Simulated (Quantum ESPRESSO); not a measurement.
**BAs (F-43m): modes at Γ and the response to a field**

Which modes does BAs (F-43m) have at the zone centre?

Method: DFT LDA, scalar-relativistic, plane waves, GBRV ultrasoft pseudopotentials, in Quantum ESPRESSO 7.5.

### 1. Starting point

It takes space group F-43m (No. 216, cubic). The conventional cell has a = 4.777 Å, b = 4.777 Å, c = 4.777 Å, α = 90.00°, β = 90.00°, γ = 90.00°. Nearest to B lie 4 As at 2.07 Å. Nearest to As lie 4 B at 2.07 Å. Farther neighbours are not listed.

### 2. A first look

A cheap run with smearing and empty bands tells whether the crystal has a gap, which decides between fixed occupations and smearing later on.

Input file probe.in:

```
&CONTROL
  calculation = 'scf'
  prefix      = 'x'
  outdir      = './tmp'
  pseudo_dir  = './pseudo'
  tprnfor     = .true.
  tstress     = .true.
  verbosity   = 'high'
/
&SYSTEM
  ibrav       = 2
  celldm(1)   = 9.0272217
  nat         = 2
  ntyp        = 2
  ecutwfc     = 50.0
  ecutrho     = 400.0
  occupations = 'smearing'
  smearing    = 'gaussian'
  degauss     = 0.01
/
&ELECTRONS
  conv_thr         = 1.0d-07
  mixing_beta      = 0.7
  electron_maxstep = 100
/
ATOMIC_SPECIES
 B      10.8100  B.upf
 As     74.9216  As.upf
ATOMIC_POSITIONS crystal
 B      0.000000000   0.000000000   0.000000000
 As     0.250000000   0.250000000   0.250000000
K_POINTS automatic
 6 6 6 0 0 0
```

The run is started by

```sh
$ OMP_NUM_THREADS=1 mpirun -n 4 pw.x -nk 4 -in probe.in > probe.out
```

Output:

```text
[banners, grids, parts of the stress and lines that vanish by symmetry left out]
Program PWSCF v.7.5
     bravais-lattice index     =            2
     lattice parameter (alat)  =       9.0272  a.u.
[...]
kinetic-energy cutoff     =      50.0000  Ry
     charge density cutoff     =     400.0000  Ry
     scf convergence threshold =      1.0E-07
[...]
Exchange-correlation= SLA  PZ   NOGX NOGC
                           (   1   1   0   0   0   0   0)
[...]
24 Sym. Ops. (no inversion) found
[...]
(     0          1          0      )
                  (     0          0          1      )
[...]
(  0.0000000  1.0000000  0.0000000 )
                  (  0.0000000  0.0000000  1.0000000 )
[...]
(     1          0         -1      )
                  (     0          0         -1      )
[...]
(  0.0000000  1.0000000  0.0000000 )
[...]
(    -1          0          1      )
                  (    -1          0          0      )
[...]
(  0.0000000  0.0000000  1.0000000 )
                  (  0.0000000 -1.0000000  0.0000000 )
[...]
number of k points=    16  Gaussian smearing, width (Ry)=  0.0100
[...]
End of self-consistent calculation
[...]
the Fermi energy is     8.9623 ev
!    total energy              =     -46.19080980 Ry
[...]
convergence has been achieved in   6 iterations
[...]
atom    1 type  1   force =    -0.00000000   -0.00000000    0.00000000
     atom    2 type  2   force =    -0.00000000   -0.00000000   -0.00000000
[...]
Total force =     0.000000     Total SCF correction =     0.000000
[...]
total   stress  (Ry/bohr**3)                   (kbar)     P=      -26.04
[...]
XML data file, charge density, pseudopotentials, collected wavefunctions

   JOB DONE.
```

Wall time 1.6 s (4 MPI ranks of Arm Neoverse V2, shared host).

This step gave:

```
volume per atom   : 13.63 Å³
pressure          : -2.604 GPa
gap on the k-mesh : 1.222 eV
```

A gap of 1.2 eV opens on this mesh, so the crystal is taken as an insulator; the start stands at -2.6 GPa.

### 3. Relaxation

The relaxation runs at a cutoff a fifth above that of the response, since stress converges more slowly with the basis than frequencies do. Forces and stress are brought to rest with tight thresholds.

Input file relax.in:

```
&CONTROL
  calculation   = 'vc-relax'
  prefix        = 'x'
  outdir        = './tmp'
  pseudo_dir    = './pseudo'
  tprnfor       = .true.
  tstress       = .true.
  forc_conv_thr = 2.0d-05
  etot_conv_thr = 1.0d-07
  nstep         = 40
/
&SYSTEM
  ibrav       = 2
  celldm(1)   = 9.0272217
  nat         = 2
  ntyp        = 2
  ecutwfc     = 60
  ecutrho     = 480.0
  occupations = 'fixed'
  nbnd        = 6
/
&ELECTRONS
  conv_thr         = 1.0d-11
  mixing_beta      = 0.7
  electron_maxstep = 100
/
&IONS
/
&CELL
  press_conv_thr = 0.2
/
ATOMIC_SPECIES
 B      10.8100  B.upf
 As     74.9216  As.upf
ATOMIC_POSITIONS crystal
 B      0.000000000   0.000000000   0.000000000
 As     0.250000000   0.250000000   0.250000000
K_POINTS automatic
 8 8 8 0 0 0
```

The run is started by

```sh
$ OMP_NUM_THREADS=1 mpirun -n 4 pw.x -nk 4 -in relax.in > relax.out
```

Output:

```text
[banners, grids, parts of the stress and lines that vanish by symmetry left out]
[banner, memory and clock lines left out]
Program PWSCF v.7.5

[...]
kinetic-energy cutoff     =      60.0000  Ry
     charge density cutoff     =     480.0000  Ry
     scf convergence threshold =      1.0E-11
[...]
energy convergence thresh.=      1.0E-07
     force convergence thresh. =      2.0E-05
     press convergence thresh. =      2.0E-01
     Exchange-correlation= SLA  PZ   NOGX NOGC
                           (   1   1   0   0   0   0   0)
[...]
24 Sym. Ops. (no inversion) found
[...]
number of k points=    29
[...]
End of self-consistent calculation
[...]
highest occupied, lowest unoccupied level (ev):     8.3668    9.5021
!    total energy              =     -46.19238682 Ry
[...]
convergence has been achieved in  20 iterations
[...]
atom    1 type  1   force =     0.00000000    0.00000000   -0.00000000
     atom    2 type  2   force =     0.00000000    0.00000000    0.00000000
     Total force =     0.000000     Total SCF correction =     0.000000
[...]
total   stress  (Ry/bohr**3)                   (kbar)     P=      -27.06
[...]
number of bfgs steps    =   0
[...]
CELL_PARAMETERS (alat=  9.02722170)
[...]
ATOMIC_POSITIONS (crystal)
B               -0.0000000000       -0.0000000000        0.0000000000
As               0.2500000000        0.2500000000        0.2500000000
[...]
New effective cutoffs (rho, wfc):  482.58   60.54
[...]
End of self-consistent calculation
[...]
highest occupied, lowest unoccupied level (ev):     8.5539    9.6775
!    total energy              =     -46.19268556 Ry
[...]
convergence has been achieved in   9 iterations
[...]
atom    1 type  1   force =    -0.00000000   -0.00000000    0.00000000
     atom    2 type  2   force =     0.00000000   -0.00000000    0.00000000
     Total force =     0.000000     Total SCF correction =     0.000000
[...]
total   stress  (Ry/bohr**3)                   (kbar)     P=       -7.64
[...]
number of bfgs steps    =   1
[...]
CELL_PARAMETERS (alat=  9.02722170)
[...]
ATOMIC_POSITIONS (crystal)
B                0.0000000000       -0.0000000000        0.0000000000
As               0.2500000000        0.2500000000        0.2500000000
[...]
New effective cutoffs (rho, wfc):  484.32   60.75
[...]
End of self-consistent calculation
[...]
highest occupied, lowest unoccupied level (ev):     8.6275    9.7465
!    total energy              =     -46.19270877 Ry
[...]
convergence has been achieved in  10 iterations
[...]
atom    1 type  1   force =     0.00000000    0.00000000    0.00000000
     atom    2 type  2   force =    -0.00000000   -0.00000000   -0.00000000
     Total force =     0.000000     Total SCF correction =     0.000000
[...]
total   stress  (Ry/bohr**3)                   (kbar)     P=        0.24
[...]
number of bfgs steps    =   2
[...]
CELL_PARAMETERS (alat=  9.02722170)
[...]
ATOMIC_POSITIONS (crystal)
B                0.0000000000       -0.0000000000       -0.0000000000
As               0.2500000000        0.2500000000        0.2500000000
[...]
New effective cutoffs (rho, wfc):  484.27   60.75
[...]
End of self-consistent calculation
[...]
highest occupied, lowest unoccupied level (ev):     8.6253    9.7445
!    total energy              =     -46.19270879 Ry
[...]
convergence has been achieved in   6 iterations
[...]
atom    1 type  1   force =    -0.00000000   -0.00000000   -0.00000000
     atom    2 type  2   force =     0.00000000    0.00000000    0.00000000
     Total force =     0.000000     Total SCF correction =     0.000000
[...]
total   stress  (Ry/bohr**3)                   (kbar)     P=       -0.00
[...]
bfgs converged in   4 scf cycles and   3 bfgs steps
[...]
End of BFGS Geometry Optimization
     Final enthalpy           =     -46.1927087911 Ry
     File ./tmp/x.bfgs deleted, as requested
[...]
CELL_PARAMETERS (alat=  9.02722170)
[...]
ATOMIC_POSITIONS (crystal)
B                0.0000000000       -0.0000000000       -0.0000000000
As               0.2500000000        0.2500000000        0.2500000000
[...]
Final scf calculation at the relaxed structure.
[...]
kinetic-energy cutoff     =      60.0000  Ry
     charge density cutoff     =     480.0000  Ry
     scf convergence threshold =      1.0E-13
[...]
press convergence thresh. =      2.0E-01
     Exchange-correlation= SLA  PZ   NOGX NOGC
                           (   1   1   0   0   0   0   0)
[...]
24 Sym. Ops. (no inversion) found
[...]
number of k points=    29
[...]
End of self-consistent calculation
[...]
highest occupied, lowest unoccupied level (ev):     8.6254    9.7445
!    total energy              =     -46.19268348 Ry
[...]
convergence has been achieved in  20 iterations
[...]
atom    1 type  1   force =     0.00000000   -0.00000000    0.00000000
     atom    2 type  2   force =    -0.00000000   -0.00000000    0.00000000
     Total force =     0.000000     Total SCF correction =     0.000000
[...]
total   stress  (Ry/bohr**3)                   (kbar)     P=       -0.01
[...]
XML data file, charge density, pseudopotentials, collected wavefunctions
```

It took 10 s on 4 MPI ranks; 40 s of CPU time.

Relaxation path:

| step | energy less that of the first step (eV) | largest force (eV/Å) | pressure (GPa) | volume (Å³) |
| --- | --- | --- | --- | --- |
| 1 | 0.0000 | 0.0000 | -2.71 | 27.25 |
| 2 | -0.0041 | 0.0000 | -0.76 | 26.88 |
| 3 | -0.0044 | 0.0000 | 0.02 | 26.73 |
| 4 | -0.0044 | 0.0000 | 0.00 | 26.74 |
| 5 | -0.0040 | 0.0000 | 0.00 | 26.74 |

| conventional cell, symmetrised | before | after | change |
| --- | --- | --- | --- |
| a (Å) | 4.777 | 4.747 | -0.6 % |
| b (Å) | 4.777 | 4.747 | -0.6 % |
| c (Å) | 4.777 | 4.747 | -0.6 % |
| volume (Å³/atom) | 13.63 | 13.37 | -1.9 % |

Final coordinates:

```cif
data_structure
_symmetry_space_group_name_H-M 'P 1'
_symmetry_Int_Tables_number 1
_cell_length_a 3.3565
_cell_length_b 3.3565
_cell_length_c 3.3565
_cell_angle_alpha 60.000
_cell_angle_beta 60.000
_cell_angle_gamma 60.000
_cell_volume 26.74
loop_
_atom_site_label
_atom_site_type_symbol
_atom_site_fract_x
_atom_site_fract_y
_atom_site_fract_z
_atom_site_occupancy
B1 B 0.00000 0.00000 0.00000 1
As2 As 0.25000 0.25000 0.25000 1
```

The last row of the table of steps is pw.x's closing run on a basis chosen anew for the final cell, so its energy can jump.

Numbers from this step:

* volume per atom: 13.37 Å³
* pressure: -0.001 GPa
* gap on the k-mesh: 1.119 eV

The volume changes by -1.9 % from the cell with which this run began.

### 4. Self-consistent run for the response

Perturbation theory inherits every error of the wavefunctions, so the threshold is set near the limit of the arithmetic. With a gap, occupations are fixed, which also allows the response to an electric field.

Input file scf.in:

```
&CONTROL
  calculation = 'scf'
  prefix      = 'x'
  outdir      = './tmp'
  pseudo_dir  = './pseudo'
  tprnfor     = .true.
  tstress     = .true.
/
&SYSTEM
  ibrav       = 2
  celldm(1)   = 8.97006108
  nat         = 2
  ntyp        = 2
  ecutwfc     = 50.0
  ecutrho     = 400.0
  occupations = 'fixed'
  nbnd        = 6
/
&ELECTRONS
  conv_thr         = 1.0d-12
  mixing_beta      = 0.7
  electron_maxstep = 100
/
ATOMIC_SPECIES
 B      10.8100  B.upf
 As     74.9216  As.upf
ATOMIC_POSITIONS crystal
 B      0.000000000   0.000000000   0.000000000
 As     0.250000000   0.250000000   0.250000000
K_POINTS automatic
 8 8 8 0 0 0
```

The run is started by

```sh
$ OMP_NUM_THREADS=1 mpirun -n 4 pw.x -nk 4 -in scf.in > scf.out
```

Output:

```text
[banners, grids, parts of the stress and lines that vanish by symmetry left out]
[banner, memory and clock lines left out]
Program PWSCF v.7.5

[...]
kinetic-energy cutoff     =      50.0000  Ry
     charge density cutoff     =     400.0000  Ry
     scf convergence threshold =      1.0E-12
[...]
Exchange-correlation= SLA  PZ   NOGX NOGC
                           (   1   1   0   0   0   0   0)
[...]
24 Sym. Ops. (no inversion) found
[...]
number of k points=    29
[...]
End of self-consistent calculation
[...]
highest occupied, lowest unoccupied level (ev):     8.6266    9.7454
!    total energy              =     -46.19234331 Ry
[...]
convergence has been achieved in  15 iterations
[...]
atom    1 type  1   force =     0.00000000    0.00000000    0.00000000
     atom    2 type  2   force =     0.00000000    0.00000000    0.00000000
     Total force =     0.000000     Total SCF correction =     0.000000
[...]
total   stress  (Ry/bohr**3)                   (kbar)     P=        0.59
[...]
XML data file, charge density, pseudopotentials, collected wavefunctions
```

The job ended after 2.8 s (4 MPI ranks; 11 s of CPU time).

Numbers from this step:

| Property | Result |
| --- | --- |
| pressure | 0.059 GPa |

The cell stands at 0.059 GPa, close enough for phonons.

(Continued in part 2 of 2.)

[Host names and launcher messages were left out of these logs when they were recorded.]

[Logs are printed without paths, hosts, clocks, repeated set-up lines and the standing remarks that a program may print on its own settings, such as how far it seeks lower states.]

[Hosts, paths, dates, database ids (printed as entryN), source tags and the programs' standing remarks are cut or masked in the printed files.]
